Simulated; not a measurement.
# The hydrogen on a lattice site H_S in Rb2Ni3S4 (Fmmm) at charge +2, part 2 of 2

Aim: the structure, spin and electronic states of H_S in Rb2Ni3S4 (Fmmm) with charge +2. The model is a cell of 36 host atoms with 1 S taken out and 1 H put in.

Plane-wave PAW DFT, PBEsol; relaxation and single points of a defect supercell at fixed charge in a uniform background.

So far: The starting structure; Relaxing the atoms, PBEsol.

## Step 3: Single point on the relaxed structure

Level of this step: plane-wave PAW DFT, PBEsol; single point of a charged defect supercell on the structure relaxed with PBEsol.

The relaxed structure is kept and the sampling changed to a 2×2×2 shifted mesh. This run also reports how far each state near the gap is spread, and the spin density at the nuclei.

The sampling is now a 2×2×2 shifted mesh.

qp2_M1.point/input.yaml reads:

```yaml
crystal:
  checkpoint: "../qp2_M1.relax.run"
  host: checkpoint
total_charge: 2
basis:
  ecutwfc: 420
  xc_grid: 2
hamiltonian:
  xc: pbesol
kpoints:
  mp_grid: { grid: [2, 2, 2], shift: [0.5, 0.5, 0.5] }
magnetization:
  spin_polarized: true
  initial_magnetization: 1
  spin_locking: { lock_magnetization: hard }
scf:
  occupations: { method: fermi_dirac, width: 0.01 }
  max_iter: 100
output:
  forces: true
  eigenvalues: true
  charged_corrections:
    epsilon: [8.51, 8.48, 4.74]
    static_epsilon: [11.03, 10.99, 8.53]
    defect_position: [0.468214, 0.635822, 0.208071]
  eigenstates: { localisation: true }
  populations: true
  efg: {}
checkpoint:
  read: "../qp2_M1.relax.run"
  write: "../qp2_M1.point.run"
  compress: false
  write_wavefunctions: false
  write_every: 100000
```

On the command line:

```bash
> dft run input.yaml --threads 4 --pin off --max-ram 6594MiB --backend cpu --events-out ev --progress --plain --runs-dir out
```

Numbers of over 12 decimals in the logs are rounded to 6 here.

The log of the run:

```text
[...]
crystal.checkpoint: the structure is that of <dir>, a `relax` run, at its step 13: its result, under pbesol at a charge of 2 e; 36 atoms read, 0 with a starting moment; crystal.structure_sha256 for this input is
Rb: output.efg is read without spin–orbit coupling, which moves field gradients at and beside such atoms by some per cent and up to a factor of two; PAW files take it under magnetization.noncollinear and magnetization.spin_orbit
[...]
Crystal: 36 atoms, lattice volume = 779.007 Å³
Basis set: ecut = 420 eV, 15247 PW (Γ), exchange–correlation on 160×160×100 points (8 copies of the dense FFT grid, shifted against one another)
Bands: 227, of which v1, the nominal top of the filled ones, is band 189 counted from 1 (188 counted from 0)
Symmetry: 1 space group operations
[...]
k-points: 4 of 8 (time reversal used)
[...]
Stability of the state it starts from, as read at its close in the collinear treatment: not read negative (Ritz values of 1 − χ₀K, real part plus size of imaginary part, from 1.0 to 1.2, by its mixing steps under no symmetry); [...]
Starting moments: Σ|m| = 1 μB on 36 of 36 sites; this step starts from the density that it was given
[...]
iter 1 solved again at ethr=1.02e-5 eV; its pass at ethr=3.10e-3 eV (dr2=3.84e-2 eV) is discarded
[...]
SCF iter  21: F=-108725.150608 eV  HF=-108725.150608 eV  |F-HF|=1.78e-9  |Δ(HF+E_count)|=   4.48e-9  Δρ=6.39e-7 (↑3.25e-7 ↓6.39e-7)  dr2=6.81e-9  dr2_m=5.21e-10  M=1.000 μB ∫|m|=1.122 μB  ethr=4.32e-12  ⟨swp⟩=2.0  Hψ=3356  notcnv=0
SCF 1 converged in 21 iterations: F = -108725.150608 eV  dr2 = 6.81e-9
[...]
SCF converged after 21 iterations
[...]
Magnetization: 1.0000 μB (189.0000 up, 188.0000 down)
Absolute magnetization: 1.1214 μB (∫|ρ↑−ρ↓|, with the PAW one-centre terms)
[...]
Per-site moments (μB) at R_I (Å): [(-0.000377472, 1.388529), (-0.000277894, 1.358357), (0.147159, 0.899868), [... 33 left out ...]
Free energy (F): -108725.150608 eV
[...]
Internal energy: -108725.149159 eV  (E = F + TS)
E sigma→0 (E₀):  -108725.149883 eV
Entropy (-TS):   -0.001449 eV (-0.040 meV/atom)
Fermi energy:    7.075559 (↑ 7.371190, ↓ 7.075362) eV
[...]
--- Forces (eV/Å), atoms counted from 1 ---
  atom   1  Rb    -0.00524903    -0.00196825    -0.00377334
  atom   2  Rb     0.00350004     0.00179416     0.00952719
  [... 3 atoms left out ...]
  atom   6  S      0.00293683    -0.03252396    -0.01368226
  [... 4 atoms left out ...]
  atom  11  Rb    -0.00695276    -0.00094730     0.00577830
  [... 1 atom left out ...]
  atom  13  Ni    -0.01088871     0.01142446    -0.00314622
  [... 3 atoms left out ...]
  atom  17  H      0.00918638     0.02007042     0.00503373
  atom  18  S     -0.00860265     0.03741040     0.02305341
  [... 5 atoms left out ...]
  atom  24  S      0.01690785    -0.02141343    -0.01245459
  [... 4 atoms left out ...]
  atom  29  Rb     0.00514641     0.01034647     0.00586631
  atom  30  Ni    -0.02532058    -0.03062010     0.00409093
  [... 1 atom left out ...]
  atom  32  Ni    -0.00752348    -0.00137570    -0.01065336
  atom  33  S      0.00927124    -0.01800401    -0.01758675
  [... 3 atoms left out ...]
  max |Σ_I F_I| component: 9.13e-6 eV/Å
--- PAW observables at the nuclei: V_zz in 10²¹ V/m², potentials from the cell's mean, atoms counted from 1 ---
  [... 10 lines on atoms farther from the defect left out ...]
  atom   6  S  V_zz =    -2.457386   η = 0.2477   by run symmetry: allowed
            electrostatic potential = -1632.557679 V   contact ρ = 19701.106108 e/Å³   contact ρ_s (e/Å³): all electrons +0.022439, valence +0.026422
  [... 8 lines on atoms farther from the defect left out ...]
  atom  11  Rb V_zz =    -1.944537   η = 0.5780   by run symmetry: allowed
[...]
atom  13  Ni V_zz =    -8.554301   η = 0.2698   by run symmetry: allowed
[...]
atom  17  H  V_zz =    -0.040555   η = 0.7638   by run symmetry: allowed
[...]
atom  18  S  V_zz =    -5.052200   η = 0.1301   by run symmetry: allowed
[...]
atom  24  S  V_zz =    -2.440709   η = 0.3384   by run symmetry: allowed
[...]
atom  29  Rb V_zz =    -3.511728   η = 0.0960   by run symmetry: allowed
[...]
atom  30  Ni V_zz =    -7.869469   η = 0.4539   by run symmetry: allowed
[...]
atom  32  Ni V_zz =    -8.155258   η = 0.3833   by run symmetry: allowed
[...]
atom  33  S  V_zz =    -2.295908   η = 0.3520   by run symmetry: allowed
[...]
F Makov-Payne    = n/a  (the rows are of the electrons' constant alone; dft place-levels tells what screens the charge)
[...]
--- Band table (eV; the first three rows and the last of 8) ---
[...]
[... further k-points left out ...]
--- Löwdin populations: 36 sites ---
  site symbol       q [e]    m [muB]
     0     Rb      8.2734    -0.0010
     1     Rb      8.2722    -0.0009
  [... 3 atoms left out ...]
     5      S      6.4683     0.0154
  [... 4 atoms left out ...]
    10     Rb      8.2689    -0.0008
  [... 1 atom left out ...]
    12     Ni     17.5078     0.0332
  [... 3 atoms left out ...]
    16      H      1.2470    -0.0002
    17      S      6.3535    -0.0010
  [... 5 atoms left out ...]
    23      S      6.4929     0.0038
  [... 4 atoms left out ...]
    28     Rb      8.2669    -0.0010
    29     Ni     17.5141     0.0166
  [... 1 atom left out ...]
    31     Ni     17.5129     0.0112
    32      S      6.4837     0.0079
  [... 3 atoms left out ...]
  spilling = 0.008794 (of n_electrons = 377.000000)
```

The job ended after 2.3 min (4 threads of Arm Neoverse V2, shared host; peak memory 3.7 GiB; 8.8 min of CPU time).

The column dr2 measures how far the density is from self-consistency, as an energy; F and HF (Harris–Foulkes) agree once it is small.

Under PBEsol at a 2×2×2 shifted mesh the largest force component on this structure is 0.04 eV/Å.

States next to the filling edge at the first k-point, on the run's own zero (eigenstates.tsv). The participation number counts the atoms that a state is spread over, of 36; bands count from 0.

| spin | band | energy (eV) | occupation | participation | largest share on | share |
| --- | --- | --- | --- | --- | --- | --- |
| down | 182 | 6.813 | 1.00 | 13.6 | Ni31 | 0.13 |
| down | 183 | 6.838 | 1.00 | 13.3 | Ni4 | 0.15 |
| down | 184 | 6.881 | 1.00 | 13.0 | Ni23 | 0.16 |
| down | 185 | 6.967 | 1.00 | 14.3 | Ni21 | 0.12 |
| down | 186 | 6.990 | 1.00 | 10.4 | Ni23 | 0.18 |
| down | 187 | 7.026 | 0.99 | 14.5 | Ni12 | 0.12 |
| down | 188 | 7.129 | 0.01 | 15.3 | Ni3 | 0.13 |
| down | 189 | 7.785 | 0.00 | 11.0 | Ni13 | 0.16 |
| down | 190 | 7.862 | 0.00 | 10.4 | Ni30 | 0.20 |
| down | 191 | 8.164 | 0.00 | 22.8 | Ni31 | 0.09 |
| down | 192 | 8.275 | 0.00 | 18.7 | Ni4 | 0.11 |
| up | 183 | 6.752 | 1.00 | 13.8 | Ni4 | 0.12 |
| up | 184 | 6.814 | 1.00 | 14.2 | Ni12 | 0.13 |
| up | 185 | 6.884 | 1.00 | 13.7 | Ni21 | 0.17 |
| up | 186 | 6.900 | 1.00 | 11.6 | Ni23 | 0.21 |
| up | 187 | 6.950 | 1.00 | 13.1 | Ni21 | 0.16 |
| up | 188 | 7.005 | 1.00 | 17.5 | Ni31 | 0.12 |
| up | 189 | 7.766 | 0.00 | 11.0 | Ni13 | 0.17 |
| up | 190 | 7.848 | 0.00 | 10.5 | Ni30 | 0.20 |
| up | 191 | 8.127 | 0.00 | 22.9 | Ni31 | 0.08 |
| up | 192 | 8.218 | 0.00 | 15.4 | Ni4 | 0.14 |
| up | 193 | 8.258 | 0.00 | 21.4 | Ni22 | 0.09 |

Under PBEsol at the first k-point of a 2×2×2 shifted mesh, the highest filled state is spin down, spread over 15 of 36 atoms, and the lowest empty one, 0.10 eV above it, is spin down, spread over 15 of 36 atoms.

Löwdin populations of the atoms near the centre, and their excess over far atoms of the same element, which can also hold differences between inequivalent host sites (the log counts sites from 0):

| atom | distance from the centre (Å) | electrons | excess |
| --- | --- | --- | --- |
| H17 | 0.58 | 1.247 | - |
| Ni30 | 2.13 | 17.514 | 0.029 |
| Ni13 | 2.16 | 17.508 | 0.023 |
| Ni32 | 2.17 | 17.513 | 0.028 |
| S18 | 3.02 | 6.353 | -0.076 |
| S24 | 3.08 | 6.493 | 0.063 |
| S6 | 3.11 | 6.468 | 0.039 |
| S33 | 3.12 | 6.484 | 0.054 |

The largest moments in the atoms' spheres: Ni3 0.15, Ni14 0.11, Ni4 0.10, Ni5 0.10, Ni12 0.07, Ni22 0.06 μB.

Isotropic hyperfine couplings from the contact spin densities (Fermi contact term with core polarisation, no dipolar part), the largest:

| atom | isotope | distance from the centre (Å) | contact spin density (e/Å³) | A (MHz) |
| --- | --- | --- | --- | --- |
| Ni3 | 61Ni | 6.09 | -0.207 | 12.3 |
| Ni14 | 61Ni | 6.03 | -0.121 | 7.2 |
| Ni4 | 61Ni | 6.09 | -0.119 | 7.1 |
| Ni13 | 61Ni | 2.16 | 0.110 | -6.5 |
| Ni12 | 61Ni | 4.51 | 0.0654 | -3.9 |
| Ni30 | 61Ni | 2.13 | 0.0466 | -2.8 |
| Ni22 | 61Ni | 4.59 | -0.0433 | 2.6 |
| Ni32 | 61Ni | 2.17 | 0.0412 | -2.4 |
| Ni23 | 61Ni | 4.51 | 0.0341 | -2.0 |
| Ni31 | 61Ni | 4.50 | 0.0328 | -1.9 |

From the caveats of place-levels on the PBEsol run of this state at a 2×2×2 shifted mesh, each cut to its opening words:

- charge +2 (1 μB): how wide its charge is, is not read beside other atoms or cores, and a band state would take no correction
- charge +2 (1 μB): a band-filling correction moves a carrier to the host's band edge, which changes its energy by -0.207 eV
- charge +2 (1 μB): its alignment with the host at atomic sites is doubtful: the mean over the far sites moves by +0.0878 eV from their farther parts to their nearer, more than [...]
- charge +2 (1 μB): the far atoms show a dipole or second moment of the defect's charge, for which the correction takes or leaves out 0.146 eV: further moments aren't read, and [...]
- charge +2 (1 μB): its displacements don't fall off away from the defect: farther atoms stand 0.075 Å off the host's places

## Step 4: What came out

```
charge                                                                 : +2
total moment                                                           : 1.00 μB, locked in the input
energy gained in the first finished relaxation of this state as set up : 1.25 eV, from the randomly displaced start
largest displacement from the ideal sites                              : 0.58 Å
neighbours of H17                                                      : Ni 1.78, Ni 1.78, Ni 1.81, S 2.44, S 3.14, S 3.15, S 3.19 Å
move of H17 off its site                                               : 0.58 Å
highest filled state at the first k-point                              : spin down, spread over 15 of 36 atoms
lowest empty state at the first k-point                                : 0.10 eV above it, spin down, spread over 15 of 36 atoms
largest moment in an atom's sphere                                     : 0.15 μB on Ni3
```

In words: At charge +2 the cell relaxes by 1.25 eV from its start (a figure that depends in part on that start) in its first finished relaxation; after the last one (PBEsol) atoms stand up to 0.58 Å from the ideal sites; at the first k-point the highest filled state is spread over 15 of 36 atoms and the lowest empty one lies 0.10 eV above it. place-levels (PBEsol) holds charge +2 at 1 μB, and puts (+2/+1) at 0.00 eV (with band filling) above the valence top, with a gap of 0.71 eV. The energy fell by 1.248 eV from the randomly displaced start; against the sites as typed, H17 ends farthest off, by 0.58 Å, once the mean shift is taken out. Under PBEsol at a 2×2×2 shifted mesh, the place-levels run that reads this state adds a band-filling term of -0.21 eV, which it does where it finds carriers beyond a band edge of the host. Under PBEsol the spin or a carrier reads as spread out; as far as it is, those hyperfine couplings shrink as the cell grows and aren't those of a centre alone. Limits: the images are only 7.4 Å apart; PBEsol makes the gap too small and tends to spread out bound carriers.

[Logs are printed without paths, hosts, clocks, repeated set-up lines and the standing remarks that a program may print on its own settings, such as how far it seeks lower states.]

[Hosts, paths, dates, database ids (printed as entryN), source tags and the programs' standing remarks are cut or masked in the printed files.]

[A defect's name tells the site on which it was built; relaxed atoms can leave that site.]

[For some hosts the program warned that the k-mesh of the response run may be too coarse for force constants and the static dielectric constant; such warnings are not shown here.]
